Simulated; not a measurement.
# CdS (F-43m): H_S, q = −1

How does the lattice of CdS (F-43m) respond to H_S at charge −1, and which states lie at the filling edge? The model is a cell of 54 host atoms with 1 S taken out and 1 H put in.

Program: an electronic-structure code. Level of theory: plane-wave PAW DFT, r2SCAN; relaxation and single points of a defect supercell at fixed charge in a uniform background. Results are calculated unless marked as measured.

## (1) Set-up

The cell holds 54 atoms: 27 Cd, 26 S and 1 H. Cell: a = 12.471 Å, b = 12.471 Å, c = 12.471 Å, α = 60.0°, β = 60.0°, γ = 60.0°. It derives from CdS (space group F-43m). Nearest the centre at fractional (0.250, 0.583, 0.583): H10 at 0.00 Å, Cd35 at 2.55 Å, Cd29 at 2.55 Å, Cd17 at 2.55 Å, Cd33 at 2.55 Å, S12 at 4.16 Å, S16 at 4.16 Å, S26 at 4.16 Å. The cell carries charge −1.

As a file:

```xyz
54
Lattice="0.0000 8.8180 8.8180 8.8180 0.0000 8.8180 8.8180 8.8180 0.0000" Properties=species:S:1:pos:R:3 pbc="T T T"
Cd    0.0000    0.0000    0.0000
S     4.4090    4.4090    4.4090
Cd    2.9393    2.9393    0.0000
S     7.3484    7.3484    4.4090
Cd    5.8787    5.8787    0.0000
S    10.2877   10.2877    4.4090
Cd    2.9393    0.0000    2.9393
S     7.3484    4.4090    7.3484
Cd    5.8787    2.9393    2.9393
H    10.2877    7.3484    7.3484
Cd    8.8180    5.8787    2.9393
S    13.2270   10.2877    7.3484
Cd    5.8787    0.0000    5.8787
S    10.2877    4.4090   10.2877
Cd    8.8180    2.9393    5.8787
S    13.2270    7.3484   10.2877
Cd   11.7574    5.8787    5.8787
S    16.1664   10.2877   10.2877
Cd    0.0000    2.9393    2.9393
S     4.4090    7.3484    7.3484
Cd    2.9393    5.8787    2.9393
S     7.3484   10.2877    7.3484
Cd    5.8787    8.8180    2.9393
S    10.2877   13.2270    7.3484
Cd    2.9393    2.9393    5.8787
S     7.3484    7.3484   10.2877
Cd    5.8787    5.8787    5.8787
S    10.2877   10.2877   10.2877
Cd    8.8180    8.8180    5.8787
S    13.2270   13.2270   10.2877
Cd    5.8787    2.9393    8.8180
S    10.2877    7.3484   13.2270
Cd    8.8180    5.8787    8.8180
S    13.2270   10.2877   13.2270
Cd   11.7574    8.8180    8.8180
S    16.1664   13.2270   13.2270
Cd    0.0000    5.8787    5.8787
S     4.4090   10.2877   10.2877
Cd    2.9393    8.8180    5.8787
S     7.3484   13.2270   10.2877
Cd    5.8787   11.7574    5.8787
S    10.2877   16.1664   10.2877
Cd    2.9393    5.8787    8.8180
S     7.3484   10.2877   13.2270
Cd    5.8787    8.8180    8.8180
S    10.2877   13.2270   13.2270
Cd    8.8180   11.7574    8.8180
S    13.2270   16.1664   13.2270
Cd    5.8787    5.8787   11.7574
S    10.2877   10.2877   16.1664
Cd    8.8180    8.8180   11.7574
S    13.2270   13.2270   16.1664
Cd   11.7574   11.7574   11.7574
S    16.1664   16.1664   16.1664
```

The host's dielectric constants go in as inputs: 6.49 for the electrons alone, 10.34 with the ions, computed on the host (DFPT, PBEsol, on the r2SCAN cell), and a cell off the functional's own equilibrium shifts the ionic part.

The cell's shortest repeat is 12.5 Å.

## (2) Relaxing the atoms, r2SCAN

Random displacements of about 0.05 Å break the site symmetry at the start, so that the relaxation can reach a distorted minimum if there is one. Forces are taken at one point at (¼, ¼, ¼). The cell holds 1 electron more than the neutral one, with a uniform background that keeps it neutral on the whole.

Input file qm1.relax/input.yaml:

```yaml
crystal:
  lattice:
    - [0.0, 2.93934323, 2.93934323]
    - [2.93934323, 0.0, 2.93934323]
    - [2.93934323, 2.93934323, 0.0]
  atoms:
    - { symbol: Cd, position: [0.0, 0.0, 0.0] }
    - { symbol: S, position: [0.75, 0.75, 0.75] }
  supercell: [3, 3, 3]
  defects: [{ substitution: { at: 9, symbol: H } }]
total_charge: -1
basis:
  ecutwfc: 500
  xc_grid: 2
hamiltonian:
  xc: r2scan
  pseudopotentials: { kind: paw, paw: { folder: soft_1 } }
kpoints:
  mp_grid: { grid: [1, 1, 1], shift: [0.25, 0.25, 0.25] }
scf:
  occupations: { method: fixed }
  max_iter: 100
output:
  forces: true
  charged_corrections: { epsilon: 6.49, static_epsilon: 10.34 }
relax:
  f_tol: 0.02
  max_steps: 80
  random_displacement: { amplitude: 0.05, seed: 2812 }
checkpoint:
  write: "../qm1.relax.run"
  compress: false
  write_wavefunctions: true
  write_every: 100000
```

On the command line:

```bash
dft run input.yaml --threads 32 --pin off --max-ram 56524MiB --backend cuda --events-out ev --progress --plain --runs-dir out --max-vram 78GiB
```

Numbers of over 12 decimals in the logs are rounded to 6 here.

What it wrote:

```text
[... repeated set-up lines and file paths are left out, and long positions are rounded to six places ...]
Engine: dft, aarch64-unknown-linux-gnu
Pseudopotentials: kind: paw
Pseudopotential: Cd, paw, valence charge 20, recommended cutoff 500 eV (meta_gga), soft_1/Cd.paw
Pseudopotential: S, paw, valence charge 6, recommended cutoff 500 eV (meta_gga), soft_1/S.paw
Pseudopotential: H, paw, valence charge 1, recommended cutoff 500 eV (meta_gga), soft_1/H.paw
Functional definition: r2SCAN
  parameter k0 = 0.174
  parameter k1 = 0.065
  parameter a1 = 4.9479
  exchange = r2scan_x(k0 = k0, k1 = k1, a1 = a1)
  correlation = r2scan_c
[...]
Crystal: 54 atoms, lattice volume = 1371.338 Å³
Basis set: ecut = 500 eV, 34717 PW (Γ), exchange–correlation on 192×192×192 points (8 copies of the dense FFT grid, shifted against one another)
Bands: 419, of which v1, the nominal top of the filled ones, is band 349 counted from 1 (348 counted from 0)
Symmetry: 1 space group operations
k-points: 1
Non-local potential: Cd, projectors of the file, l = 0: 3, l = 1: 2, l = 2: 2, l = 3: 1
Non-local potential: S, projectors of the file, l = 0: 2, l = 1: 2, l = 2: 1
Non-local potential: H, projectors of the file, l = 0: 2, l = 1: 1
PAW form: soft (Blöchl's): semilocal exchange-correlation on the pseudo side does not see the compensation charge
PAW frozen core: Cd, regenerated for the run's functional (the file was generated under x = pbe(κ = 0.804, μ = 0.219515), c = pbe(β = 0.066725))
PAW frozen core: S, regenerated for the run's functional (the file was generated under x = pbe(κ = 0.804, μ = 0.219515), c = pbe(β = 0.066725))
PAW one-centre angular grid: Cd, 590 points (default); XC on 160 Gauss nodes
PAW one-centre angular grid: S, 302 points (default); XC on 160 Gauss nodes
PAW one-centre angular grid: H, 302 points (default); XC on 160 Gauss nodes
Initial density: superposition of atomic densities (chi_scale 0.1, normalization cell, long waves kept (reshape's long-wave potential 0.15 eV rms))
Initial wavefunctions: pseudopotential atomic-orbital guess
[...]
Functional: x = r2scan, c = r2scan; τ floored in thin density (d = 2e-4 eV/Å³)
iter 1 solved again at ethr=1.39e-3 eV; its pass at ethr=3.10e-3 eV (dr2=9.70e0 eV) is discarded
SCF iter   1: F=—  HF=-246838.630282 eV  |F-HF|=—  |Δ(HF+E_count)|=         —  Δρ=2.84e-2  dr2=9.70e0  dr2_τ=5.12e-1  ethr=1.39e-3  ⟨swp⟩=1.0  Hψ=1670  notcnv=0  defer=66
preconditioner: auto → Resta (q_TF=auto, 2.438 Å⁻¹)  ε∞=4.3  [insulator: Δε(μ)=0.753 eV  Ē_g=12.100 eV  n_scr=330 (ndim 8)  ℏωp=22.0 eV  f_vac=0.082  ε∞_Penn≈4.3]
SCF iter   2: F=—  HF=-246838.642478 eV  |F-HF|=—  |Δ(HF+E_count)|=   1.22e-2  Δρ=1.56e-2  dr2=2.83e0  dr2_τ=1.89e-1  ethr=1.39e-3  ⟨swp⟩=2.0  Hψ=436  notcnv=0  defer=67
[...]
SCF iter   7: F=-246839.154014 eV  HF=-246839.154013 eV  |F-HF|=1.17e-6  |Δ(HF+E_count)|=   2.16e-5  Δρ=1.62e-5  dr2=4.13e-6  dr2_τ=1.75e-7  ethr=1.43e-9  ⟨swp⟩=4.0  Hψ=1362  notcnv=0
SCF 1 converged in 7 iterations: F = -246839.154014 eV  dr2 = 4.13e-6
  greatest PAW one-centre occupation: 1.002 electrons in one spin orbital (limit 2), on the Cd atom at site 34 (counted from 0), in its partial waves of l = 0
relax step   1: F+E_penalty+E_count = -246839.15401394 eV  Δ(F+E_penalty+E_count) = +0.000e0 eV  max|allowed force component| = 5.857e-1 eV/Å  Δτ_max = 0.0000 Å  (7 SCF iters, dr2 threshold 1.00e-5 eV, accepted)
[... the SCF cycles and remarks between the steps are left out from here to the last step ...]
relax step   2: F+E_penalty+E_count = -246839.67626287 eV  Δ(F+E_penalty+E_count) = -5.222e-1 eV  max|allowed force component| = 1.496e-1 eV/Å  Δτ_max = 0.1196 Å  (6 SCF iters, dr2 threshold 2.14e-5 eV, accepted)
relax step   3: F+E_penalty+E_count = -246839.71489216 eV  Δ(F+E_penalty+E_count) = -3.863e-2 eV  max|allowed force component| = 1.101e-1 eV/Å  Δτ_max = 0.0432 Å  (6 SCF iters, dr2 threshold 1.40e-6 eV, accepted)
relax step   4: F+E_penalty+E_count = -246839.72461011 eV  Δ(F+E_penalty+E_count) = -9.718e-3 eV  max|allowed force component| = 1.353e-1 eV/Å  Δτ_max = 0.0425 Å  (6 SCF iters, dr2 threshold 7.90e-7 eV, accepted)
relax step   5: F+E_penalty+E_count = -246839.79368645 eV  Δ(F+E_penalty+E_count) = -6.908e-2 eV  max|allowed force component| = 1.967e-1 eV/Å  Δτ_max = 0.1991 Å  (6 SCF iters, dr2 threshold 9.91e-6 eV, accepted)
relax step   6: F+E_penalty+E_count = -246839.86112381 eV  Δ(F+E_penalty+E_count) = -6.744e-2 eV  max|allowed force component| = 1.888e-1 eV/Å  Δτ_max = 0.1950 Å  (5 SCF iters, dr2 threshold 3.87e-5 eV, accepted)
relax step   7: F+E_penalty+E_count = -246839.93788739 eV  Δ(F+E_penalty+E_count) = -7.676e-2 eV  max|allowed force component| = 1.159e-1 eV/Å  Δτ_max = 0.1900 Å  (6 SCF iters, dr2 threshold 3.29e-5 eV, accepted)
relax step   8: F+E_penalty+E_count = -246839.97662022 eV  Δ(F+E_penalty+E_count) = -3.873e-2 eV  max|allowed force component| = 7.089e-2 eV/Å  Δτ_max = 0.2000 Å  (7 SCF iters, dr2 threshold 5.07e-6 eV, accepted)
relax step   9: F+E_penalty+E_count = -246839.99433244 eV  Δ(F+E_penalty+E_count) = -1.771e-2 eV  max|allowed force component| = 6.537e-2 eV/Å  Δτ_max = 0.1657 Å  (7 SCF iters, dr2 threshold 1.88e-6 eV, accepted)
relax step  10: F+E_penalty+E_count = -246839.99629742 eV  Δ(F+E_penalty+E_count) = -1.965e-3 eV  max|allowed force component| = 6.418e-2 eV/Å  Δτ_max = 0.1458 Å  (7 SCF iters, dr2 threshold 1.60e-6 eV, accepted)
relax step  11: F+E_penalty+E_count = -246839.99938581 eV  Δ(F+E_penalty+E_count) = -3.088e-3 eV  max|allowed force component| = 2.307e-2 eV/Å  Δτ_max = 0.0627 Å  (6 SCF iters, dr2 threshold 3.50e-6 eV, accepted)
[...]
relax step  12: F+E_penalty+E_count = -246839.99982365 eV  Δ(F+E_penalty+E_count) = -4.378e-4 eV  max|allowed force component| = 1.478e-2 eV/Å  Δτ_max = 0.0208 Å  (7 SCF iters, accepted)
[...]
SCF converged after 2 iterations
[...]
--- Relaxed structure (12 steps of the walk, 12 accepted, 0 SCFs on fresh bases) ---
  F+E_penalty+E_count = -246839.99982365 eV   max|allowed force component| = 1.478e-2 eV/Å
  atoms:
    - { symbol: Cd, position: [0.000105, -0.000732, -0.000397] }
    - { symbol: S, position: [0.247543, 0.250490, 0.251442] }
    [... 3 atoms left out ...]
    - { symbol: S, position: [0.248617, 0.247520, 0.922868] }
    [... 3 atoms left out ...]
    - { symbol: H, position: [0.211178, 0.624054, 0.544145] }
    [... 1 atom left out ...]
    - { symbol: S, position: [0.248508, 0.581228, 0.923302] }
    [... 3 atoms left out ...]
    - { symbol: S, position: [0.247975, 0.916898, 0.581076] }
    - { symbol: Cd, position: [0.024272, 0.665914, 0.644307] }
    [... 11 atoms left out ...]
    - { symbol: Cd, position: [0.352323, 0.279014, 0.685367] }
    [... 3 atoms left out ...]
    - { symbol: Cd, position: [0.311299, 0.665981, 0.357134] }
    [... 1 atom left out ...]
    - { symbol: Cd, position: [0.349637, 0.677154, 0.682710] }
    [... 12 atoms left out ...]
    - { symbol: S, position: [0.923600, 0.588922, 0.898575] }
    [... 3 atoms left out ...]
    - { symbol: S, position: [0.920821, 0.915331, 0.579509] }
    [... 2 atoms left out ...]
```

The job ended after 14 s (1 × NVIDIA GB200 with 32 threads of Arm Neoverse V2, shared host; peak memory 2.1 GiB).

Relaxation path:

| step | energy less that of the first step (eV) | largest force component (eV/Å) |
| --- | --- | --- |
| 1 | 0.0000 | 0.5857 |
| 2 | -0.5222 | 0.1496 |
| 3 | -0.5609 | 0.1101 |
| 4 | -0.5706 | 0.1353 |
| 5 | -0.6397 | 0.1967 |
| 6 | -0.7071 | 0.1888 |
| 7 | -0.7839 | 0.1159 |
| 8 | -0.8226 | 0.0709 |
| 9 | -0.8403 | 0.0654 |
| 10 | -0.8423 | 0.0642 |
| 11 | -0.8454 | 0.0231 |
| 12 | -0.8458 | 0.0148 |

The atoms that moved most (Å, from the sites as typed, ahead of the random displacement, the mean shift of all atoms taken out):

| atom | dx | dy | dz | length |
| --- | --- | --- | --- | --- |
| H10 | 0.019 | -0.678 | 0.019 | 0.678 |
| Cd29 | -0.309 | 0.342 | -0.309 | 0.555 |
| Cd35 | 0.239 | 0.295 | 0.239 | 0.449 |
| Cd17 | -0.199 | 0.027 | 0.210 | 0.290 |
| Cd33 | 0.209 | 0.025 | -0.198 | 0.289 |
| S48 | -0.105 | -0.089 | 0.113 | 0.178 |
| S26 | 0.113 | -0.089 | -0.105 | 0.177 |
| Cd53 | 0.006 | 0.065 | 0.053 | 0.084 |

The largest force component ends at 0.0148 eV/Å, within the tolerance of 0.02 eV/Å. The energy fell by 0.85 eV, counted from the randomly displaced start.

Neighbours of H10 at the end:

| atom | distance (Å) |
| --- | --- |
| Cd17 | 1.947 |
| Cd33 | 1.948 |
| Cd35 | 3.417 |
| Cd29 | 3.558 |
| S14 | 3.654 |
| S52 | 3.654 |
| S8 | 3.658 |
| S46 | 3.659 |

## (3) Single point on the relaxed structure

Defect states can disperse in a cell of this size, so the energy is taken again at a 2×2×2 shifted mesh, on the relaxed structure. This run also reports how far each state near the gap is spread.

The sampling is now a 2×2×2 shifted mesh.

Input file qm1.point/input.yaml:

```yaml
crystal:
  checkpoint: "../qm1.relax.run"
  host: checkpoint
total_charge: -1
basis:
  ecutwfc: 500
  xc_grid: 2
hamiltonian:
  xc: r2scan
  pseudopotentials: { kind: paw, paw: { folder: soft_1 } }
kpoints:
  mp_grid: { grid: [2, 2, 2], shift: [0.5, 0.5, 0.5] }
scf:
  occupations: { method: fermi_dirac, width: 0.01 }
  max_iter: 100
output:
  forces: true
  eigenvalues: true
  charged_corrections:
    epsilon: 6.49
    static_epsilon: 10.34
    defect_position: [0.25, 0.583333, 0.583333]
  eigenstates: { localisation: true }
  populations: true
  band_densities: [{ bands: [v1, v1] }, { bands: [c1, c1] }]
  write_density: true
  write_potential: true
  volumetric_format: npy
  elf: true
checkpoint:
  read: "../qm1.relax.run"
  write: "../qm1.point.run"
  compress: false
  write_wavefunctions: false
  write_every: 100000
```

What it wrote:

```text
crystal.checkpoint: the structure is that of <dir>, a `relax` run, at its step 12: its result, under r2scan at a charge of -1 e; 54 atoms read, 0 with a starting moment; crystal.structure_sha256 for t [...]
[...]
Crystal: 54 atoms, lattice volume = 1371.338 Å³
Basis set: ecut = 500 eV, 34717 PW (Γ), exchange–correlation on 192×192×192 points (8 copies of the dense FFT grid, shifted against one another)
Bands: 419, of which v1, the nominal top of the filled ones, is band 349 counted from 1 (348 counted from 0)
[...]
SCF iter   2: F=—  HF=-246840.767075 eV  |F-HF|=—  |Δ(HF+E_count)|=   5.28e-2  Δρ=8.33e-4  dr2=4.47e-2  dr2_τ=8.51e-4  ethr=4.05e-5  ⟨swp⟩=5.2  Hψ=2287  notcnv=0  defer=62
[...]
SCF iter   5: F=—  HF=-246840.752615 eV  |F-HF|=—  |Δ(HF+E_count)|=   1.73e-3  Δρ=4.90e-5  dr2=3.83e-5  dr2_τ=1.82e-6  ethr=4.52e-8  ⟨swp⟩=2.0  Hψ=2735  notcnv=0  defer=132
SCF iter   6: F=—  HF=-246840.770806 eV  |F-HF|=—  |Δ(HF+E_count)|=   1.82e-2  Δρ=1.50e-5  dr2=3.98e-6  dr2_τ=2.58e-7  ethr=5.48e-9  ⟨swp⟩=2.0  Hψ=2797  notcnv=0  defer=132
[...]
SCF 1 converged in 8 iterations: F = -246840.770807 eV  dr2 = 4.35e-8
[...]
SCF converged after 8 iterations
[...]
--- Löwdin populations: 54 sites ---
[...]
spilling = 0.007213 (of n_electrons = 698.000000)
--- Band densities, each state counted as filled ---
[...]
```

The job ended after 6.1 s (1 × NVIDIA GB200 with 32 threads; peak memory 2.8 GiB; 49 s of CPU time).

Reading the cycles: dr2 is the Hartree energy of the density residual (eV), the measure of convergence; HF is the Harris–Foulkes estimate of the energy, which meets the free energy F at convergence.

Under r2SCAN at a 2×2×2 shifted mesh the largest force component on this structure is 0.26 eV/Å, so it isn't at rest in these settings.

From eigenstates.tsv, first k-point; energies on the run's zero. The participation number counts the atoms that a state is spread over, of 54; bands count from 0.

| spin | band | energy (eV) | occupation | participation | largest share on | share |
| --- | --- | --- | --- | --- | --- | --- |
| both | 343 | 5.688 | 2.00 | 37.5 | S38 | 0.05 |
| both | 344 | 5.758 | 2.00 | 32.7 | S14 | 0.06 |
| both | 345 | 5.783 | 2.00 | 36.0 | S26 | 0.05 |
| both | 346 | 6.072 | 2.00 | 34.2 | S50 | 0.05 |
| both | 347 | 6.092 | 2.00 | 35.0 | S50 | 0.05 |
| both | 348 | 8.153 | 2.00 | 50.7 | Cd35 | 0.04 |
| both | 349 | 9.155 | 0.00 | 22.6 | Cd35 | 0.16 |
| both | 350 | 9.440 | 0.00 | 15.3 | Cd17 | 0.14 |
| both | 351 | 9.483 | 0.00 | 18.6 | Cd29 | 0.18 |
| both | 352 | 9.598 | 0.00 | 41.8 | Cd35 | 0.06 |
| both | 353 | 9.718 | 0.00 | 38.2 | Cd49 | 0.07 |

Under r2SCAN at the first k-point of a 2×2×2 shifted mesh, the highest filled state is spread over 51 of 54 atoms, and the lowest empty one, 1.00 eV above it, is spread over 23 of 54 atoms.

From the caveats of place-levels on the r2SCAN run of this state at a 2×2×2 shifted mesh, each cut to its opening words:

- charge −1: it parts from the run at its places by a charge that spreads by about 3.3 Å along one vector (1.8 Å or more is wide), by its potential at epsilon 6.49, taken [...]
- charge −1: the host's ions (past the first shell or, of a walk that freed a part, those that it held) aren't shown at rest: they stand up to 0.184 Å off their sites, 1.00 [...]

## (4) Summary of results

| Property | Result |
| --- | --- |
| charge | −1 |
| total moment | none, the run has no spin polarisation |
| energy over the lowest state of this charge, uncorrected | 0.10 eV |
| energy gained in the first finished relaxation of this state as set up | 0.85 eV, from the randomly displaced start |
| largest displacement from the ideal sites | 0.68 Å |
| neighbours of H10 | Cd 1.95, Cd 1.95, Cd 3.42, Cd 3.56, S 3.65, S 3.65, S 3.66, S 3.66 Å |
| move of H10 off its site | 0.68 Å |
| highest filled state at the first k-point | spread over 51 of 54 atoms |
| lowest empty state at the first k-point | 1.00 eV above it, spread over 23 of 54 atoms |

**Reading.** At charge −1 the cell relaxes by 0.85 eV from its start (a figure that depends in part on that start) in its first finished relaxation; after the last one (r2SCAN) atoms stand up to 0.68 Å from the ideal sites; at the first k-point the highest filled state is spread over 51 of 54 atoms and the lowest empty one lies 1.00 eV above it. place-levels (r2SCAN) holds charge −1 at 2 μB (lowest) and 0 μB (0.06 eV over the lowest), and puts (0/−1) at 2.07 eV (with band filling) above the valence top, with a gap of 1.54 eV. Another run of this charge, with another spin or start, lies 0.10 eV lower under r2SCAN at a 2×2×2 shifted mesh, a margin that sampling or further relaxation can turn. The energy fell by 0.846 eV from the randomly displaced start; against the sites as typed, H10 ends farthest off, by 0.68 Å, once the mean shift is taken out. H10 ends 0.69 Å from where it was put, so the defect's name tells the start alone. Keep in mind: r2SCAN makes the gap too small and tends to spread out bound carriers; spin–orbit coupling, which can matter with heavy atoms, is left out; force components of up to 0.26 eV/Å remain in a run at the final settings.

[Logs are printed without paths, hosts, clocks, repeated set-up lines and the standing remarks that a program may print on its own settings, such as how far it seeks lower states.]

[Hosts, paths, dates, database ids (printed as entryN), source tags and the programs' standing remarks are cut or masked in the printed files.]

[A defect's name tells the site on which it was built; relaxed atoms can leave that site.]

[For some hosts the program warned that the k-mesh of the response run may be too coarse for force constants and the static dielectric constant; such warnings are not shown here.]
